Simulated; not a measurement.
# Band gap of In2S3 (Imm2) from density functionals to GW, part 2 of 2

Wanted: a ladder of band gaps for In2S3 (Imm2), from density functionals to G0W0.

Density functionals, hybrids and G0W0, plane waves, PAW. Known limits of the many-body steps: finite bands, screening cutoff and k mesh; no spin-orbit coupling in G0W0; d shells not analysed.

So far. Step 3 (LDA+SOC on the 8×8×8 mesh): Over mesh and listed points the gap is 0.622 eV, from k = (0.500, -0.500, 0.500) to k = Γ. The least direct gap found is 0.692 eV, at k = Γ. LDA+SOC against LDA: 0.622 − 0.620 = +0.002 eV, with the same mesh, set of files (read in its fully relativistic form for the spin-orbit run) and cutoff, and both edges at the same k points.

### 5. G0W0@LDA, 6×6×6 mesh, 1060 empty bands, screening to 230 eV, PAW set soft_1 files

G0W0 replaces the xc potential by a self-energy built once from the orbitals of the start. Levels are corrected in the window of bands that the input names, at points of the mesh.

This step: G0W0 on LDA, plane waves, PAW; PAW set soft_1.

input.yaml

```yaml
crystal:
  lattice:
    - [-1.984383, 6.04316297, 2.79250246]
    - [1.984383, -6.04316297, 2.79250246]
    - [1.984383, 6.04316297, -2.79250246]
  atoms:
    - { symbol: In, position: [0.8347406, 0.99162093, 0.84311967] }
    - { symbol: In, position: [0.14850126, 0.99162093, 0.15688033] }
    - { symbol: S, position: [0.10597994, 0.76854349, 0.33743646] }
    - { symbol: S, position: [0.43110704, 0.76854349, 0.66256354] }
    - { symbol: S, position: [0.72967216, 0.72967216, 0.0] }
kpoints:
  mp_grid: { grid: [6, 6, 6] }
hamiltonian:
  xc: lda
  pseudopotentials: { kind: paw, paw: { folder: soft_1 }, xc_functional: pbe }
scf:
  occupations: { method: fixed }
gw:
  n_empty_bands: 1060
  ecut_chi: 230.0
  qp_bands: [v2, c2]
  qp_kpoints: band_edges
  screening: { model: contour_deformation }
```

Run with:

```console
> dft run input.yaml --threads 2 --pin off --max-ram 73728MiB --backend cuda --events-out ev --progress --plain --runs-dir out --devices 1 --max-vram 13GiB
```

Numbers of over 12 decimals in the logs are rounded to 6 here.

The program printed:

```text
GPUs: using 1 of 1 available (devices: 1).
[...]
GPU FFT provider: cuFFT
GPU libraries: cuBLAS 13.8.2, cuFFT 12.4.0, cuSOLVER 12.3.4
Crystal: 5 atoms, lattice volume = 133.950 Å³
Basis set: ecut = 420 eV, 2627 PW (Γ)
Bands: 27, of which v1, the nominal top of the filled ones, is band 22 counted from 1 (21 counted from 0)
Symmetry: 4 space group operations
[...]
k-points: 46 of 216 (time reversal used)
[...]
3    24      7.5493    -9.4727    -4.2518   -14.2294  0.7639     8.0661     8.0541  root
[...]
45    21      3.4051   -18.6442     1.6949   -16.2087  0.7353     2.6777     2.6645  root
    45    22      5.0325   -18.4810     2.1667   -15.4578  0.7169     4.1774     4.1759  root
    45    23      6.9458   -10.6003    -4.0895   -15.1227  0.7571     7.3861     7.3787  root
    45    24      7.2828    -7.0582    -3.9859   -11.4543  0.7837     7.6993     7.6930  root
[key lines of the parts left out:]
SCF converged after 9 iterations
Free energy (F): -13525.488430 eV
Fermi energy:    5.032528 eV
```

Run time: 22 min. Hardware: 1 × NVIDIA H100 80GB HBM3 (shared by 6 runs) with 2 threads of AMD EPYC 7R13 (Zen 3), shared host; peak memory 13 GiB.

This step gave:

* bands summed: 1082
* RPA ε∞ on this mesh (eigenvalues): 5.857, 6.132, 7.145
* plane waves in the screening matrix: 1053
* G0W0 gap over the corrected points: 1.809 eV
* k of the valence top: -0.5, -0.5, -0.5
* k of the conduction bottom: 0, 0, 0
* starting gap on the mesh: 0.6197 eV
* Z at the valence top: 0.7169
* Z at the conduction bottom: 0.7722
* least direct G0W0 gap over the corrected points: 1.867 eV

Over 28 of 46 irreducible mesh points the G0W0 gap is 1.809 eV, from k = (-0.500, -0.500, -0.500) to k = Γ. The LDA gap of this run on the mesh is 0.620 eV. The two states that bound the G0W0 gap lie that far apart at the start, so the correction of the gap is 1.809 − 0.620 = +1.189 eV.

### 6. The ladder

Each gap is the least one over the points named; times are wall times on shared hosts, not benchmarks. A G0W0 time includes the run's own self-consistent start. Runs with listed points see these and the mesh alone, so an edge that moves elsewhere is missed. Rows marked * are further runs, not shown as steps, whose inputs differ from the G0W0 step on the same start in the columns given; solver thresholds can differ too. Rows marked ? have an edge level that the program doubts. Symmetry makes (0.500, -0.500, 0.500) and (-0.500, -0.500, -0.500) one point.

```
     level   mesh       files, cutoff  bands summed, screening                            points  gap (eV)               valence top  conduction bottom  least direct gap (eV)     time
       LDA  8×8×8  soft_1 PAW, 420 eV                        -                     mesh and path     0.620    (0.500, -0.500, 0.500)                  Γ                  0.690     13 s
   LDA+SOC  8×8×8  soft_1 PAW, 420 eV                        -            mesh and listed points     0.622    (0.500, -0.500, 0.500)                  Γ                  0.692     21 s
     HSE06  4×4×4  soft_1 PAW, 420 eV                        -            mesh and listed points     1.856    (0.500, -0.500, 0.500)                  Γ                  1.919     37 s
 G0W0@LDA*  6×6×6  soft_1 PAW, 420 eV               196, 69 eV  28 of 46 irreducible mesh points     1.757  (-0.500, -0.500, -0.500)                  Γ                  1.818    2 min
G0W0@LDA*?  6×6×6  soft_1 PAW, 420 eV              515, 138 eV  28 of 46 irreducible mesh points     1.737  (-0.500, -0.500, -0.500)                  Γ                  1.800  7.5 min
  G0W0@LDA  6×6×6  soft_1 PAW, 420 eV             1082, 230 eV  28 of 46 irreducible mesh points     1.809  (-0.500, -0.500, -0.500)                  Γ                  1.867   22 min
G0W0@LDA*?  4×4×4  soft_1 PAW, 420 eV              515, 138 eV  10 of 18 irreducible mesh points     1.666  (-0.500, -0.500, -0.500)                  Γ                  1.730     36 s
```

### 7. Results

```yaml
lda_over_mesh_and_path: 0.620 eV
lda_soc_over_mesh_and_listed_points: 0.622 eV
hse06_over_mesh_and_listed_points: 1.856 eV
g0w0_lda_1082_bands_6x6x6_over_28_of_46_irreducible_mesh_points: 1.809 eV
known_limits: finite bands, screening cutoff and k mesh; no spin-orbit coupling in G0W0; d shells not analysed
```

**Reading.** The rows run from 0.620 eV (LDA) to 1.856 eV (HSE06). They differ in mesh, bands and screening cutoff of G0W0 and the points over which the gap was sought as well as in level, so only pairs that share these are like for like. LDA+SOC against LDA: 0.622 − 0.620 = +0.002 eV, with the same mesh, set of files (read in its fully relativistic form for the spin-orbit run) and cutoff, and both edges at the same k points. The spin-orbit run sees mesh and listed points alone, so its gap is an upper bound: the coupling can move an edge off these points, the more so as this crystal has no centre of inversion, and the change over the zone, its sign included where it is small, is not known. G0W0@LDA (1082 bands, 6×6×6) moves the gap of its own start on the mesh by 1.809 − 0.620 = +1.189 eV, between the same two levels. Both edges that LDA shows over mesh and path lie at k points where levels were corrected. Levels at other points were not corrected, so a lower G0W0 gap elsewhere in the zone is not ruled out. What spin-orbit coupling does to the G0W0 levels was not computed, so no sum with the G0W0 gap is formed. For G0W0@LDA: from 196 bands and 69 eV to 1082 bands and 230 eV the gap moves by 1.809 − 1.757 = +0.052 eV (rung by rung 1.757, 1.737, 1.809 eV); bands and screening cutoff rise together, so their parts are not told apart. An edge row is in doubt in the run with 515 bands, so no limit is drawn and it is not known. With the 4×4×4 mesh in place of the 6×6×6 mesh and all else as in the G0W0@LDA row with 515 bands, the gap differs by 1.666 − 1.737 = −0.071 eV, and that of the start by 0.618 − 0.620 = −0.002 eV. The program doubts an edge level of G0W0@LDA with 515 bands (4×4×4, soft_1 PAW). The program doubts an edge level of G0W0@LDA with 515 bands (6×6×6, soft_1 PAW). The G0W0 runs are scalar-relativistic. One-shot GW is known to converge slowly in bands for compounds with shallow d shells. The cell holds In; the filling of the d shell and its place against the gap were not analysed here. G0W0 is shown with one set of atomic data (soft_1 PAW), so the error from the files is not known here. Failed or unusable runs of this series, left out of the table: G0W0@HSE06 (6×6×6 mesh, soft_1 PAW files, 420 eV, 493 empty bands) reached its time limit after 7.2 min.

[Paths, hosts, dates, memory and timing lines, banners, echoed tables and standing remarks are left out of the program output.]

[Logs are printed without paths, hosts, clocks, repeated set-up lines and the standing remarks that a program may print on its own settings, such as how far it seeks lower states.]

[Runs of the session that timed out or met a known fault of the program may be left out.]

[Cells called generated may have been cut or substituted from an entry of the Crystallography Open Database or the Materials Project.]

[Hosts, paths, dates, database ids (printed as entryN), source tags and the programs' standing remarks are cut or masked in the printed files.]

[Where an RPA ε∞ is given, it is that of the G0W0 mesh and is not shown converged in it. Names of k-points follow the symmetry that the program found, which can be lower than the space group named. Band edges on a path are those of the sampled points; other points can move an edge, and change direct to indirect where valleys lie close.]

[Hybrid gaps are those of their k-mesh and are not shown converged in it.]
